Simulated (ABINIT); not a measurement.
# A GW chain in ABINIT: LiNbO3 (R3c), part 3 of 3

Wanted: ground state, empty states, screening and self-energy for LiNbO3 (R3c).

ABINIT 10.8.3; PBE and many-body steps on it, plane waves. Known limits of the many-body steps: not at the basis limit; screening head approximate.

So far. Step 4 (Empty states on the mesh, 4×4×4 mesh, 166 bands): On this mesh the gap is 3.578 eV. Step 5 (Screening, 4×4×4 mesh, 152 bands, screening to 81.6 eV): Local fields lower ε∞ by 9 %.

## (6) Self-energy, 4×4×4 mesh, 152 bands, screening to 81.6 eV

The self-energy is evaluated for the states that the input lists, and the levels follow from it, in one-shot runs by the linearised quasiparticle equation.

This step: G0W0 on PBE with spin-orbit coupling, plane waves, norm-conserving pseudopotentials.

Contents of run.abi:

```
acell 3*1.0 Angstrom
rprim 
  2.575800000019 1.487138823389 4.623000000000
  -2.575800000018 1.487138823389 4.623000000000
  0.000000000000 -2.974277646779 4.623000000000
ntypat 3
znucl 3 41 8
natom 10
typat 1 1 2 2 3 3 3 3 3 3
xred 
  0.281500000000 0.281500000000 0.281500000000
  0.781500000000 0.781500000000 0.781500000000
  0.000055000000 0.000055000000 0.000055000000
  0.500055000000 0.500055000000 0.500055000000
  0.112310000000 0.358360000000 0.719590000000
  0.719590000000 0.112310000000 0.358360000000
  0.358360000000 0.719590000000 0.112310000000
  0.219590000000 0.858360000000 0.612310000000
  0.858360000000 0.612310000000 0.219590000000
  0.612310000000 0.219590000000 0.858360000000
pp_dirpath "pseudos"
pseudos "Li.upf, Nb.upf, O.upf"
ecut 37
nspinor 2
ngkpt 4 4 4
nshiftk 1
shiftk 0 0 0
kptopt 1
chksymbreak 0
istwfk *1
occopt 1
irdwfk 1
optdriver 4
nband 152
gwcalctyp 0
ecutsigx 37
symsigma 0
nkptgw 2
kptgw 
  0.0000000000 0.0000000000 0.0000000000
  0.5000000000 0.2500000000 0.0000000000
bdgw 
  65 72
  66 71
ecuteps 3
irdscr 1
ppmodel 1
indata_prefix "in"
outdata_prefix "out"
tmpdata_prefix "tmp"
```

Command:

```console
$ OMP_NUM_THREADS=1 mpirun -n 4 abinit run.abi > log
```

Numbers of over 12 decimals in the logs are rounded to 6 here.

The log of the run:

```text
.Version 10.8.3 of ABINIT. v10.8.2 released Aug 2026.

 Symmetries : space group R3 c (#161); Bravais hR (rhombohedral)
[... echo of the input left out ...]
== DATASET  1 ==================================================================
-   mpi_nproc: 4, omp_nthreads: 1 (-1 if OMP is not activated)

--- !DatasetInfo
iteration_state: {dtset: 1, }
dimensions: {natom: 10, nkpt: 13, mband: 152, nsppol: 1, nspinor: 2, nspden: 1, mpw: 7739, }
cutoff_energies: {ecut:  37.0, pawecutdg:  -1.0, }
electrons: {nelect:   6.80000000E+01, charge:   0.00000000E+00, occopt:   1.00000000E+00, tsmear:   1.00000000E-02, }

 SIGMA: Calculation of the GW corrections

 Based on a program developped by R.W. Godby, V. Olevano, G. Onida, and L. Reining.
 Incorporated in ABINIT by V. Olevano, G.-M. Rignanese, and M. Torrent.
.Using double precision arithmetic ; gwpc =  8

[... cell and pseudopotentials left out ...]
--------------------------------------------------------------------------------

 ==== K-mesh for the wavefunctions ====
 Number of points in the irreducible wedge :    13
[... list of points left out ...]
 Together with  6 symmetry operations and time-reversal symmetry
 yields    64 points in the full Brillouin Zone.

 ==== Q-mesh for screening function ====
 Number of points in the irreducible wedge :    13
[... list of points left out ...]
 Together with  6 symmetry operations and time-reversal symmetry
 yields    64 points in the full Brillouin Zone.

 vcoul_init : cutoff-mode = AUXILIARY_FUNCTION
 q-points for optical limit:   1
     1)      0.000010    0.000020    0.000030
 setmesh: FFT mesh size selected  =    60x   60x   60
          total number of points  =       216000

 Number of electrons calculated from density =   68.0000; Expected =   68.0000
 average of density, n =  0.094836
 r_s =    1.3603
 omega_plasma =   29.7059 [eV]

 === KS Band Gaps ===
  >>>> For spin  1
   Minimum direct gap =   3.5940 [eV], located at k-point      :   0.0000  0.0000  0.0000
   Fundamental gap    =   3.5777 [eV], Top of valence bands at :   0.0000  0.0000  0.0000
                                       Bottom of conduction at :   0.5000  0.2500  0.0000
 SIGMA fundamental parameters:
 PLASMON POLE MODEL  1
 number of plane-waves for SigmaX                 7739
 number of plane-waves for SigmaC and W            175
 number of plane-waves for wavefunctions          7739
 number of bands                                   152
 number of independent spin polarizations            1
 number of spinorial components                      2
 number of k-points in IBZ                          13
 number of q-points in IBZ                          13
 number of symmetry operations                       6
 number of k-points in BZ                           64
 number of q-points in BZ                           64
 number of frequencies for dSigma/dE                 9
 frequency step for dSigma/dE [eV]                0.25
 number of omega for Sigma on real axis              0
 max omega for Sigma on real axis  [eV]           0.00
 zcut for avoiding poles [eV]                     0.10

 EPSILON^-1 parameters (SCR file):
 dimension of the eps^-1 matrix on file            175
 dimension of the eps^-1 matrix used               175
 number of plane-waves for wavefunctions          7739
 number of bands                                   152
 number of q-points in IBZ                          13
 number of frequencies                               2
 number of real frequencies                          1
 number of imag frequencies                          1

 matrix elements of self-energy operator (all in [eV])

 Perturbative Calculation

--- !SelfEnergy_ee
iteration_state: {dtset: 1, }
kpoint     : [   0.000,    0.000,    0.000, ]
spin       : 1
KS_gap     :    3.594
QP_gap     :    5.424
Delta_QP_KS:    1.830
data: !SigmaeeData |
     Band     E0 <VxcDFT>   SigX SigC(E0)      Z dSigC/dE  Sig(E)    E-E0       E
       65   4.468 -19.861 -24.867   5.239   0.771  -0.296 -19.681   0.180   4.648
       66   4.468 -19.861 -24.867   5.239   0.771  -0.296 -19.681   0.180   4.648
       67   4.486 -19.870 -24.863   5.229   0.772  -0.296 -19.688   0.182   4.668
       68   4.486 -19.870 -24.862   5.229   0.772  -0.296 -19.687   0.182   4.668
       69   8.080 -17.145 -11.423  -3.249   0.814  -0.229 -15.133   2.013  10.093
       70   8.080 -17.145 -11.424  -3.249   0.814  -0.229 -15.133   2.013  10.092
       71   8.107 -17.094 -11.351  -3.270   0.814  -0.228 -15.081   2.013  10.120
       72   8.107 -17.094 -11.351  -3.270   0.814  -0.228 -15.081   2.013  10.120

--- !SelfEnergy_ee
iteration_state: {dtset: 1, }
kpoint     : [   0.500,    0.250,    0.000, ]
spin       : 1
KS_gap     :    3.695
QP_gap     :    5.547
Delta_QP_KS:    1.852
data: !SigmaeeData |
     Band     E0 <VxcDFT>   SigX SigC(E0)      Z dSigC/dE  Sig(E)    E-E0       E
       66   4.184 -19.713 -24.679   5.153   0.773  -0.293 -19.569   0.145   4.329
       67   4.366 -19.756 -24.824   5.260   0.771  -0.297 -19.608   0.148   4.514
       68   4.369 -19.758 -24.820   5.255   0.771  -0.296 -19.609   0.149   4.518
       69   8.063 -17.076 -11.309  -3.312   0.815  -0.227 -15.074   2.001  10.065
       70   8.120 -17.047 -11.272  -3.326   0.815  -0.227 -15.051   1.996  10.115
       71   8.558 -17.485 -11.712  -3.258   0.809  -0.237 -15.452   2.033  10.591

== END DATASET(S) ==============================================================
================================================================================

 -outvars: echo values of variables after computation  --------
           etotal      0.0000000000E+00
            nband         152
             nkpt          13
          spgroup         161
 [... the other variables as echoed above ...]

 Calculation completed.
```

Wall time 5.2 min (4 MPI ranks of Arm Neoverse V1, shared host); peak memory 7.4 GiB; 21 min of CPU time.

This step gave:

```
G0W0 gap on the points computed              : 5.397 eV
starting gap on the mesh                     : 3.578 eV
k of the valence top                         : 0, 0, 0
k of the conduction bottom                   : 0.5, 0.25, 0
Z at the valence top                         : 0.772
Z at the conduction bottom                   : 0.815
least direct G0W0 gap on the computed points : 5.424 eV
```

The gap on the mesh goes from 3.58 eV to 5.40 eV, a correction of +1.82 eV.

Limits: finite bands, cutoff and mesh; screening head approximate. v1 is the top filled band, c1 the lowest empty one. Levels before and after the correction, in eV, zero at the valence-band top of each column:

```csv
,conduction bottom,valence top
Kohn-Sham,3.58,0.00
G0W0,5.40,0.00
```

```csv
,level,energy (eV)
Kohn-Sham,Γ v4-v3,-0.017
Kohn-Sham,Γ v2-v1,0.000
Kohn-Sham,Γ c1-c2,3.594
Kohn-Sham,Γ c3-c4,3.621
Kohn-Sham,(0.5 0.25 0) v3,-0.302
Kohn-Sham,(0.5 0.25 0) v2,-0.120
Kohn-Sham,(0.5 0.25 0) v1,-0.117
Kohn-Sham,(0.5 0.25 0) c1,3.578
Kohn-Sham,(0.5 0.25 0) c2,3.634
Kohn-Sham,(0.5 0.25 0) c3,4.072
G0W0,Γ v4-v3,-0.020
G0W0,Γ v2-v1,0.000
G0W0,Γ c1-c2,5.425
G0W0,Γ c3-c4,5.452
G0W0,(0.5 0.25 0) v3,-0.339
G0W0,(0.5 0.25 0) v2,-0.154
G0W0,(0.5 0.25 0) v1,-0.150
G0W0,(0.5 0.25 0) c1,5.397
G0W0,(0.5 0.25 0) c2,5.447
G0W0,(0.5 0.25 0) c3,5.923
```

## (7) Where the time went

Times are wall times on 4 MPI ranks of Arm Neoverse V1, shared host, good to a factor of about two.

```csv
step,time,share,memory (GiB)
ground state,10 min,16 %,0.78
bands along the symmetry lines,8.7 min,14 %,1
empty states on the mesh,9.3 min,15 %,0.91
screening,31 min,48 %,10
self-energy,5.2 min,8 %,7.4
```

## (8) What came out

| Item | Value |
| --- | --- |
| PBE gap | 3.55 eV, indirect (only 47 meV under the direct gap) |
| G0W0 gap on the mesh | 5.40 eV |
| G0W0 gap over the zone (rigid shift) | 5.37 eV |
| GW settings | 4×4×4 mesh, 152 bands, screening to 81.6 eV, Godby-Needs plasmon pole |
| known limits | not at the basis limit; screening head approximate |

What this shows: G0W0 moves the gap on the mesh from 3.58 eV to 5.40 eV (+1.82 eV), with Z of 0.77 and 0.81 at the edges. The mesh misses the band edges by 0.03 eV in all; a rigid shift gives 5.37 eV for the zone. Local fields lower the RPA ε∞ on this mesh from 6.25 to 5.72. Only 2 of the mesh's irreducible points were corrected, so a valley elsewhere could overtake. The dearest step here is «screening». Bands and cutoff are finite, so the gap is not at the basis limit. The miss can reach some tenths of an eV and take either sign; the mesh is an error of its own. In the G0W0 run levels were corrected at 2 k points alone, so a gap called «on the mesh» is the least over those, and an edge elsewhere would be missed. The long-wavelength limit of the screening leaves out the non-local commutator, which shifts ε∞.

[Paths, hosts, dates, memory and timing lines, banners, echoed tables and standing remarks are left out of the program output.]

[Logs are printed without paths, hosts, clocks, repeated set-up lines and the standing remarks that a program may print on its own settings, such as how far it seeks lower states.]

[Runs of the session that timed out or met a known fault of the program may be left out.]

[Hosts, paths, dates, database ids (printed as entryN), source tags and the programs' standing remarks are cut or masked in the printed files.]

[G0W0 gaps are taken among the corrected bands and points alone; a level outside them can change the order at an edge.]

[Where the unnamed code stands beside ABINIT at settings called matched, ABINIT's density can come from a denser mesh and the files from another edition; pairs whose starting gaps differed by over 0.03 eV were left out, so agreement reads better than it is.]
